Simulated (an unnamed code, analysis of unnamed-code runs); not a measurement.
## The substitutional impurity C_N in AlN (P6_3mc) at charge 0

One charge state (0) of a substitutional impurity in AlN (P6_3mc), run in a cell of 192 host atoms with 1 N taken out and 1 C put in.

Program: the unnamed code. Level of theory: plane-wave PAW DFT, LDA; relaxation and single points of a defect supercell. Results are calculated unless marked as measured.

### 1. The structure

The cell holds 192 atoms: 96 Al, 95 N and 1 C. Its edges and angles: a = 12.355 Å, b = 12.355 Å, c = 14.830 Å, α = 90.0°, β = 90.0°, γ = 120.0°. It derives from AlN (space group P6_3mc). Nearest the centre at fractional (0.333, 0.167, 0.460): C55 at 0.00 Å, Al5 at 1.88 Å, Al65 at 1.88 Å, Al53 at 1.88 Å, Al50 at 1.89 Å, N8 at 3.05 Å, N68 at 3.05 Å, N64 at 3.05 Å.

Known beforehand: the electronic dielectric constant, (4.50, 4.50, 4.73), and the static one, (8.21, 8.21, 9.77), from a response run on this crystal (DFPT, PBEsol) at that run's own cell.

The cell's shortest repeat is 12.4 Å.

The run is spin-polarised, with the moment locked to 1 μB.

### 2. Geometry, LDA

Each atom starts 0.05 Å or so off its site in a random direction: a symmetric start keeps its symmetry, and would miss off-centre moves and Jahn–Teller distortions. Forces are taken at the zone centre alone. The electron count is odd, so at least one spin is unpaired; this run locks the moment at 1 μB.

The input, q0_M1.relax_smeared/input.yaml:

```yaml
crystal:
  lattice:
    - [3.08877114, 0.0, 0.0]
    - [-1.54438557, 2.67495427, 0.0]
    - [0.0, 0.0, 4.94327145]
  atoms:
    - { symbol: Al, position: [0.66666667, 0.33333333, 0.49700755] }
    - { symbol: Al, position: [0.33333333, 0.66666667, 0.99700755] }
    - { symbol: "N", position: [0.33333333, 0.66666667, 0.37899245] }
    - { symbol: "N", position: [0.66666667, 0.33333333, 0.87899245] }
  supercell: [4, 4, 3]
  defects: [{ substitution: { at: 54, symbol: C } }]
basis:
  ecutwfc: 420
  xc_grid: 2
hamiltonian:
  xc: lda
kpoints:
  mp_grid: { grid: [1, 1, 1] }
magnetization:
  spin_polarized: true
  initial_magnetization: 1
  spin_locking: { lock_magnetization: hard }
scf:
  occupations: { method: fermi_dirac, width: 0.01 }
  max_iter: 60
output:
  forces: true
  charged_corrections: { epsilon: [4.5, 4.5, 4.73], static_epsilon: [8.21, 8.21, 9.77] }
relax:
  f_tol: 0.01
  max_steps: 80
  random_displacement: { amplitude: 0.05, seed: 7 }
checkpoint:
  write: "../q0_M1.relax_smeared.run"
  compress: false
  write_wavefunctions: true
  write_every: 100000
```

Started as:

```console
> dft run input.yaml --threads 4 --pin off --max-ram 14131MiB --backend cpu --events-out ev --progress --plain --runs-dir out
```

Numbers of over 12 decimals in the logs are rounded to 6 here.

What it wrote:

```text
[... repeated set-up lines and file paths are left out, and long positions are rounded to six places ...]
Engine: dft, aarch64-unknown-linux-gnu
Pseudopotentials: kind: paw
Pseudopotential: Al, paw, valence charge 3, recommended cutoff 420 eV (normal), Al.paw
Pseudopotential: N, paw, valence charge 5, recommended cutoff 420 eV (normal), N.paw
Pseudopotential: C, paw, valence charge 4, recommended cutoff 420 eV (normal), C.paw
Functional definition: SPW92
  exchange = slater_x
  correlation = pw_c
Crystal: 192 atoms, lattice volume = 1960.459 Å³
Basis set: ecut = 420 eV, 38359 PW (Γ), exchange–correlation on 180×180×200 points (8 copies of the dense FFT grid, shifted against one another)
Bands: 576, of which v1, the nominal top of the filled ones, is band 384 counted from 1 (383 counted from 0)
Symmetry: 1 space group operations
k-points: 1
Non-local potential: Al, projectors of the file, l = 0: 2, l = 1: 2, l = 2: 1
Non-local potential: N, projectors of the file, l = 0: 2, l = 1: 2, l = 2: 1
Non-local potential: C, projectors of the file, l = 0: 2, l = 1: 2, l = 2: 1
PAW form: soft (Blöchl's): semilocal exchange-correlation on the pseudo side does not see the compensation charge
PAW frozen core: Al, regenerated for the run's functional, and the local potential with it (the file was generated under x = pbe(κ = 0.804, μ = 0.219515), c = pbe(β = 0.066725))
PAW frozen core: N, regenerated for the run's functional, and the local potential with it (the file was generated under x = pbe(κ = 0.804, μ = 0.219515), c = pbe(β = 0.066725))
PAW frozen core: C, regenerated for the run's functional, and the local potential with it (the file was generated under x = pbe(κ = 0.804, μ = 0.219515), c = pbe(β = 0.066725))
PAW one-centre angular grid: Al, 110 points (default); XC on 64 Gauss nodes
PAW one-centre angular grid: N, 110 points (default); XC on 64 Gauss nodes
PAW one-centre angular grid: C, 110 points (default); XC on 64 Gauss nodes
Initial density: superposition of atomic densities (chi_scale 0.1, normalization cell, long waves kept (reshape's long-wave potential 0.25 eV rms))
Starting moments: Σ|m| = 1 μB on 192 of 192 sites
Initial wavefunctions: pseudopotential atomic-orbital guess
Functional: x = slater, c = lda
SCF iter   1: F=—  HF=-85434.138721 eV  |F-HF|=—  |Δ(HF+E_count)|=         —  Δρ=6.96e-2 (↑6.96e-2 ↓6.91e-2)  dr2=4.64e2  dr2_m=1.28e-2  M=1.000 μB ∫|m|=1.007 μB  β_m=0.30  ethr=3.10e-3  ⟨swp⟩=6.0  Hψ=5012  notcnv=0  defer=100
preconditioner: auto → Resta (q_TF=auto, 2.333 Å⁻¹)  ε∞=3.6  [insulator: Δε(μ)=0.067 eV  Ē_g=14.290 eV  σ=0.010 eV  W_gap=0.93  n_scr=424 (ndim 8)  ℏωp=23.2 eV  f_vac=0.000  D(μ)=6.53/eV (n_scr^D=20)  ε∞_Penn≈3.6]
spin=Collinear: Resta preconditioning applied to the charge; magnetization (m = ρ↑ − ρ↓) channel mixes plain (no charge-response kernel on spin).
SCF iter   2: F=—  HF=-85319.869538 eV  |F-HF|=—  |Δ(HF+E_count)|=    1.14e2  Δρ=3.33e-2 (↑3.33e-2 ↓3.30e-2)  dr2=1.11e2  dr2_m=4.32e-3  M=1.000 μB ∫|m|=1.020 μB  β_m=0.43  ethr=3.10e-3  ⟨swp⟩=2.0  Hψ=2108  notcnv=0  defer=370
SCF iter   3: F=—  HF=-85285.876614 eV  |F-HF|=—  |Δ(HF+E_count)|=    3.40e1  Δρ=1.45e-2 (↑1.34e-2 ↓1.45e-2)  dr2=9.40e0  dr2_m=1.50e-1  M=1.000 μB ∫|m|=1.127 μB  β_m=0.64  ethr=3.10e-3  ⟨swp⟩=3.0  Hψ=1576  notcnv=0  defer=370
SCF iter   4: F=—  HF=-85283.993435 eV  |F-HF|=—  |Δ(HF+E_count)|=    1.88e0  Δρ=8.49e-3 (↑5.03e-3 ↓8.49e-3)  dr2=6.59e0  dr2_m=1.19e-1  M=1.000 μB ∫|m|=1.105 μB  β_m=0.56  ethr=1.23e-3  ⟨swp⟩=2.0  Hψ=1918  notcnv=0  defer=370
SCF iter   5: F=—  HF=-85283.056099 eV  |F-HF|=—  |Δ(HF+E_count)|=   9.37e-1  Δρ=1.77e-3 (↑9.69e-4 ↓1.77e-3)  dr2=8.98e-2  dr2_m=1.07e-2  M=1.000 μB ∫|m|=1.064 μB  β_m=0.63  ethr=8.59e-4  ⟨swp⟩=2.0  Hψ=1918  notcnv=0  defer=370
SCF iter   6: F=—  HF=-85283.055239 eV  |F-HF|=—  |Δ(HF+E_count)|=   8.60e-4  Δρ=8.16e-4 (↑5.08e-4 ↓8.16e-4)  dr2=2.27e-2  dr2_m=2.23e-3  M=1.000 μB ∫|m|=1.059 μB  β_m=0.64  ethr=1.17e-5  ⟨swp⟩=3.0  Hψ=1392  notcnv=0  defer=370
SCF iter   7: F=—  HF=-85283.057017 eV  |F-HF|=—  |Δ(HF+E_count)|=   1.78e-3  Δρ=1.05e-3 (↑2.45e-4 ↓1.05e-3)  dr2=2.69e-2  dr2_m=4.35e-3  M=1.000 μB ∫|m|=1.055 μB  β_m=0.53  ethr=2.96e-6  ⟨swp⟩=2.0  Hψ=1459  notcnv=0  defer=370
SCF iter   8: F=—  HF=-85283.055593 eV  |F-HF|=—  |Δ(HF+E_count)|=   1.42e-3  Δρ=2.88e-4 (↑1.34e-4 ↓2.88e-4)  dr2=2.86e-3  dr2_m=2.64e-4  M=1.000 μB ∫|m|=1.053 μB  β_m=0.50  ethr=2.96e-6  ⟨swp⟩=2.0  Hψ=1073  notcnv=0  defer=370
SCF iter   9: F=—  HF=-85283.055440 eV  |F-HF|=—  |Δ(HF+E_count)|=   1.52e-4  Δρ=1.67e-4 (↑5.77e-5 ↓1.67e-4)  dr2=6.60e-4  dr2_m=1.08e-4  M=1.000 μB ∫|m|=1.054 μB  β_m=0.48  ethr=3.72e-7  ⟨swp⟩=2.0  Hψ=1381  notcnv=0  defer=370
SCF iter  10: F=—  HF=-85283.055691 eV  |F-HF|=—  |Δ(HF+E_count)|=   2.51e-4  Δρ=6.58e-5 (↑3.22e-5 ↓6.58e-5)  dr2=1.35e-4  dr2_m=1.62e-5  M=1.000 μB ∫|m|=1.053 μB  β_m=0.57  ethr=8.60e-8  ⟨swp⟩=2.0  Hψ=1730  notcnv=0  defer=370
SCF iter  11: F=—  HF=-85283.055694 eV  |F-HF|=—  |Δ(HF+E_count)|=   3.80e-6  Δρ=3.35e-5 (↑1.15e-5 ↓3.35e-5)  dr2=3.20e-5  dr2_m=4.07e-6  M=1.000 μB ∫|m|=1.053 μB  β_m=0.48  ethr=1.76e-8  ⟨swp⟩=2.0  Hψ=1360  notcnv=0  defer=370
SCF iter  12: F=—  HF=-85283.055693 eV  |F-HF|=—  |Δ(HF+E_count)|=   1.93e-6  Δρ=8.25e-6 (↑4.36e-6 ↓8.25e-6)  dr2=2.45e-6  dr2_m=1.93e-7  M=1.000 μB ∫|m|=1.053 μB  β_m=0.52  ethr=3.26e-10  ⟨swp⟩=2.0  Hψ=2997  notcnv=0
SCF iter  13: F=—  HF=-85283.055692 eV  |F-HF|=—  |Δ(HF+E_count)|=   2.98e-7  Δρ=3.15e-6 (↑2.19e-6 ↓3.15e-6)  dr2=4.42e-7  dr2_m=2.67e-8  M=1.000 μB ∫|m|=1.053 μB  β_m=0.59  ethr=3.19e-10  ⟨swp⟩=3.0  Hψ=2218  notcnv=0
SCF iter  14: F=-85283.055692 eV  HF=-85283.055692 eV  |F-HF|=8.45e-8  |Δ(HF+E_count)|=   6.53e-8  Δρ=2.26e-6 (↑9.65e-7 ↓2.26e-6)  dr2=1.40e-7  dr2_m=1.67e-8  M=1.000 μB ∫|m|=1.053 μB  ethr=5.76e-11  ⟨swp⟩=2.0  Hψ=1927  notcnv=0
SCF 1 converged in 14 iterations: F = -85283.055692 eV  dr2 = 1.40e-7
  greatest PAW one-centre occupation: 0.785 electrons in one spin orbital (limit 2), on the N atom at site 94 (counted from 0), in its partial waves of l = 0
relax step   1: F+E_penalty+E_count = -85283.05569207 eV  Δ(F+E_penalty+E_count) = +0.000e0 eV  max|allowed force component| = 1.991e0 eV/Å  Δτ_max = 0.0000 Å  (14 SCF iters, dr2 threshold 2.50e-6 eV, accepted)
[... the SCF cycles and remarks between the steps are left out from here to the last step ...]
relax step   2: F+E_penalty+E_count = -85286.66384064 eV  Δ(F+E_penalty+E_count) = -3.608e0 eV  max|allowed force component| = 1.204e0 eV/Å  Δτ_max = 0.0606 Å  (8 SCF iters, dr2 threshold 1.00e-4 eV, accepted)
relax step   3: F+E_penalty+E_count = -85288.00009579 eV  Δ(F+E_penalty+E_count) = -1.336e0 eV  max|allowed force component| = 1.495e0 eV/Å  Δτ_max = 0.2000 Å  (6 SCF iters, dr2 threshold 9.06e-5 eV, accepted)
relax step   4: F+E_penalty+E_count = -85288.48609382 eV  Δ(F+E_penalty+E_count) = -4.860e-1 eV  max|allowed force component| = 1.734e-1 eV/Å  Δτ_max = 0.1535 Å  (6 SCF iters, dr2 threshold 1.00e-4 eV, accepted)
relax step   5: F+E_penalty+E_count = -85288.50529686 eV  Δ(F+E_penalty+E_count) = -1.920e-2 eV  max|allowed force component| = 6.900e-2 eV/Å  Δτ_max = 0.0120 Å  (6 SCF iters, dr2 threshold 1.88e-6 eV, accepted)
relax step   6: F+E_penalty+E_count = -85288.50582314 eV  Δ(F+E_penalty+E_count) = -5.263e-4 eV  max|allowed force component| = 1.415e-1 eV/Å  Δτ_max = 0.0240 Å  (8 SCF iters, dr2 threshold 2.98e-7 eV, accepted)
relax step   7: F+E_penalty+E_count = -85288.46307936 eV  Δ(F+E_penalty+E_count) = +4.274e-2 eV  max|allowed force component| = 4.848e-1 eV/Å  Δτ_max = 0.0565 Å  (8 SCF iters, dr2 threshold 3.17e-6 eV, rejected (line search))
relax step   8: F+E_penalty+E_count = -85288.50741619 eV  Δ(F+E_penalty+E_count) = -1.593e-3 eV  max|allowed force component| = 1.335e-2 eV/Å  Δτ_max = 0.0129 Å  (9 SCF iters, accepted)
SCF iter   1: F=—  HF=-85288.507199 eV  |F-HF|=—  |Δ(HF+E_count)|=         —  Δρ=3.64e-5 (↑2.16e-5 ↓3.64e-5)  dr2=5.08e-5  dr2_m=4.47e-6  M=1.000 μB ∫|m|=1.079 μB  β_m=0.30  ethr=6.42e-8  ⟨swp⟩=4.0  Hψ=2630  notcnv=0  defer=370
SCF iter   2: F=—  HF=-85288.507468 eV  |F-HF|=—  |Δ(HF+E_count)|=   2.69e-4  Δρ=2.28e-5 (↑1.47e-5 ↓2.28e-5)  dr2=2.08e-5  dr2_m=1.86e-6  M=1.000 μB ∫|m|=1.079 μB  β_m=0.55  ethr=6.63e-9  ⟨swp⟩=2.0  Hψ=1617  notcnv=0  defer=370
SCF iter   3: F=—  HF=-85288.507462 eV  |F-HF|=—  |Δ(HF+E_count)|=   5.73e-6  Δρ=6.79e-6 (↑3.68e-6 ↓6.79e-6)  dr2=1.56e-6  dr2_m=1.66e-7  M=1.000 μB ∫|m|=1.079 μB  β_m=0.56  ethr=2.71e-9  ⟨swp⟩=2.0  Hψ=1359  notcnv=0  defer=370
iter 4 did not close the SCF: its close was put off for a magnetic moment that had not settled (scf_convergence_deferred on its scf_iter line)
SCF iter   4: F=-85288.507462 eV  HF=-85288.507462 eV  |F-HF|=3.78e-8  |Δ(HF+E_count)|=   2.99e-7  Δρ=1.36e-6 (↑1.19e-6 ↓1.36e-6)  dr2=9.04e-8  dr2_m=4.07e-9  M=1.000 μB ∫|m|=1.079 μB  β_m=0.70  ethr=1.30e-11  ⟨swp⟩=2.0  Hψ=3383  notcnv=0
SCF iter   5: F=-85288.507462 eV  HF=-85288.507462 eV  |F-HF|=1.76e-8  |Δ(HF+E_count)|=   1.40e-8  Δρ=5.69e-7 (↑4.46e-7 ↓5.69e-7)  dr2=2.22e-8  dr2_m=5.57e-10  M=1.000 μB ∫|m|=1.079 μB  ethr=1.18e-11  ⟨swp⟩=1.0  Hψ=2681  notcnv=0
SCF 9 converged in 5 iterations: F = -85288.507462 eV  dr2 = 2.22e-8
relax step   9: F+E_penalty+E_count = -85288.50746202 eV  Δ(F+E_penalty+E_count) = -4.583e-5 eV  max|allowed force component| = 5.967e-3 eV/Å  Δτ_max = 0.0009 Å  (5 SCF iters, accepted)
NSCF: frozen V_eff on 1 k-points
the band table was solved once a step of the walk had ended and its energy, with any forces and stress, was formed, with the checks that follow a solve (5073 applications of the Hamiltonian). They found nothing against the state; [...]
SCF converged after 5 iterations
Magnetization: 1.0000 μB (384.0000 up, 383.0000 down)
Absolute magnetization: 1.0821 μB (∫|ρ↑−ρ↓|, with the PAW one-centre terms)
Spin contamination: 0.0018 ħ² per cell (⟨S²⟩ above its minimum at these occupations)
Per-site moments (μB) at R_I (Å): [(0.0004821, 0.772354), (-1.386441027663464e-5, 0.773047), (0.00134486, 0.772491), [... 189 left out ...]
Free energy (F): -85288.507462 eV
Harris-Foulkes:  -85288.507462 eV  (|F-HF|=1.76e-8)
Internal energy: -85288.507461 eV  (E = F + TS)
E sigma→0 (E₀):  -85288.507462 eV
Entropy (-TS):   -0.000001 eV (-0.000 meV/atom)
Fermi energy:    7.641306 (↑ 9.434923, ↓ 7.641306) eV
--- Per-component energies (eV) ---
  E_band       = 1429.550343
  E_kinetic    = 15307.149341
  E_local      = -21285.567811  (includes V_loc(G=0)·N_el)
  E_nonlocal   = 5514.156023
  E_hartree    = 7301.186511
  E_xc         = -9669.267612
  E_vxc        = -10341.617497  (∫ρ·V_xc dr)
  E_paw        = -53937.302815  (= ΣΔE_a)
  E_vpaw       = -2366.951817  (= ΣTr[D̂ρ^β])
  E_aug_tail   = 0.008668  (compensation charges beyond the density's cutoff)
  E_ewald      = -28531.885570
  E_core_change = 13.015803  (= ΣΔE_core)
  E_smearing   = -0.000001  (= −TS)
  E_closure    = 0.000000  (closes the sum)
  Σ components = -85288.507462   (vs F -85288.507462, Δ=0.00e0)
--- Forces (eV/Å), atoms counted from 1 ---
  atom   1  Al     0.00005872     0.00066069    -0.00014677
  atom   2  Al     0.00070251    -0.00013172    -0.00135566
  [... 1 atom left out ...]
  atom   4  N     -0.00058973     0.00056886    -0.00016112
  atom   5  Al    -0.00174612    -0.00135515    -0.00054451
  [... 2 atoms left out ...]
  atom   8  N      0.00006739     0.00049266    -0.00154359
  [... 41 atoms left out ...]
  atom  50  Al    -0.00147103    -0.00125150     0.00010598
  [... 1 atom left out ...]
  atom  52  N     -0.00005542     0.00071510    -0.00032274
  atom  53  Al    -0.00463212    -0.00164405     0.00033432
  [... 1 atom left out ...]
  atom  55  C      0.00596718    -0.00098653    -0.00175770
  [... 8 atoms left out ...]
  atom  64  N     -0.00016436     0.00045419     0.00100856
  atom  65  Al    -0.00389060     0.00089969     0.00195241
  [... 2 atoms left out ...]
  atom  68  N     -0.00003180     0.00098863     0.00048936
  [... 124 atoms left out ...]
  max |Σ_I F_I| component: 5.35e-6 eV/Å
--- Band table (eV) ---
  k-point 0 ↑: bands = ["-8.0560", "-7.6346", "-7.6103", "-7.2846", [... 568 left out ...] "17.7877", "17.9463", "17.9501", "17.9544"]
  k-point 0 ↓: bands = ["-8.0522", "-7.6299", "-7.6071", "-7.2807", [... 568 left out ...] "17.7980", "17.9508", "17.9576", "17.9589"]
--- Relaxed structure (9 steps of the walk, 8 accepted, 0 SCFs on fresh bases) ---
  F+E_penalty+E_count = -85288.50746202 eV   max|allowed force component| = 5.967e-3 eV/Å
  atoms:
    - { symbol: Al, position: [0.165643, 0.082407, 0.164538] }
    - { symbol: Al, position: [0.082532, 0.166386, 0.331960] }
    [... 1 atom left out ...]
    - { symbol: N, position: [0.164305, 0.081539, 0.291607] }
    - { symbol: Al, position: [0.160942, 0.082945, 0.497560] }
    [... 2 atoms left out ...]
    - { symbol: N, position: [0.166007, 0.083686, 0.626171] }
    [... 41 atoms left out ...]
    - { symbol: Al, position: [0.330720, 0.161126, 0.329759] }
    [... 1 atom left out ...]
    - { symbol: N, position: [0.417463, 0.081512, 0.291572] }
    - { symbol: Al, position: [0.422182, 0.082998, 0.497431] }
    [... 1 atom left out ...]
    - { symbol: C, position: [0.334487, 0.169029, 0.463246] }
    [... 8 atoms left out ...]
    - { symbol: N, position: [0.415593, 0.330985, 0.294251] }
    - { symbol: Al, position: [0.419665, 0.339082, 0.502875] }
    [... 2 atoms left out ...]
    - { symbol: N, position: [0.418700, 0.337251, 0.629919] }
    [... 124 atoms left out ...]
```

Elapsed: 8.3 min, on 4 threads of Arm Neoverse V2, shared host; peak memory 5.8 GiB.

The steps of the relaxation:

| step | energy less that of the first step (eV) | largest force component (eV/Å) |
| --- | --- | --- |
| 1 | 0.0000 | 1.9910 |
| 2 | -3.6081 | 1.2037 |
| 3 | -4.9444 | 1.4954 |
| 4 | -5.4304 | 0.1734 |
| 5 | -5.4496 | 0.0690 |
| 6 | -5.4501 | 0.1415 |
| 7 | -5.4074 | 0.4848 |
| 8 | -5.4517 | 0.0134 |
| 9 | -5.4518 | 0.0060 |

Relaxation step 7 was tried and not accepted.

The atoms that moved most (Å, from the sites as typed, ahead of the random displacement):

| atom | dx | dy | dz | length |
| --- | --- | --- | --- | --- |
| Al65 | 0.001 | 0.060 | 0.057 | 0.083 |
| Al53 | 0.069 | -0.005 | -0.024 | 0.073 |
| Al5 | -0.069 | -0.006 | -0.022 | 0.073 |
| Al50 | 0.001 | -0.061 | -0.039 | 0.072 |
| N68 | 0.000 | 0.040 | 0.053 | 0.067 |
| C55 | -0.001 | 0.024 | 0.053 | 0.058 |
| N103 | 0.049 | 0.007 | -0.010 | 0.050 |
| N7 | -0.049 | 0.007 | -0.009 | 0.050 |

The largest force component ends at 0.0060 eV/Å, within the tolerance of 0.01 eV/Å. The energy fell by 5.45 eV, counted from the randomly displaced start.

Neighbours of C55 at the end:

| atom | distance (Å) |
| --- | --- |
| Al65 | 1.912 |
| Al5 | 1.925 |
| Al53 | 1.927 |
| Al50 | 1.981 |
| Al54 | 2.968 |
| N56 | 3.014 |
| N8 | 3.015 |
| N64 | 3.047 |
| N68 | 3.058 |
| N67 | 3.097 |
| N115 | 3.099 |

(Continued in part 2 of 2.)

[Logs are printed without paths, hosts, clocks, repeated set-up lines and the standing remarks that a program may print on its own settings, such as how far it seeks lower states.]

[Hosts, paths, dates, database ids (printed as entryN), source tags and the programs' standing remarks are cut or masked in the printed files.]

[A defect's name tells the site on which it was built; relaxed atoms can leave that site.]

[For some hosts the program warned that the k-mesh of the response run may be too coarse for force constants and the static dielectric constant; such warnings are not shown here.]
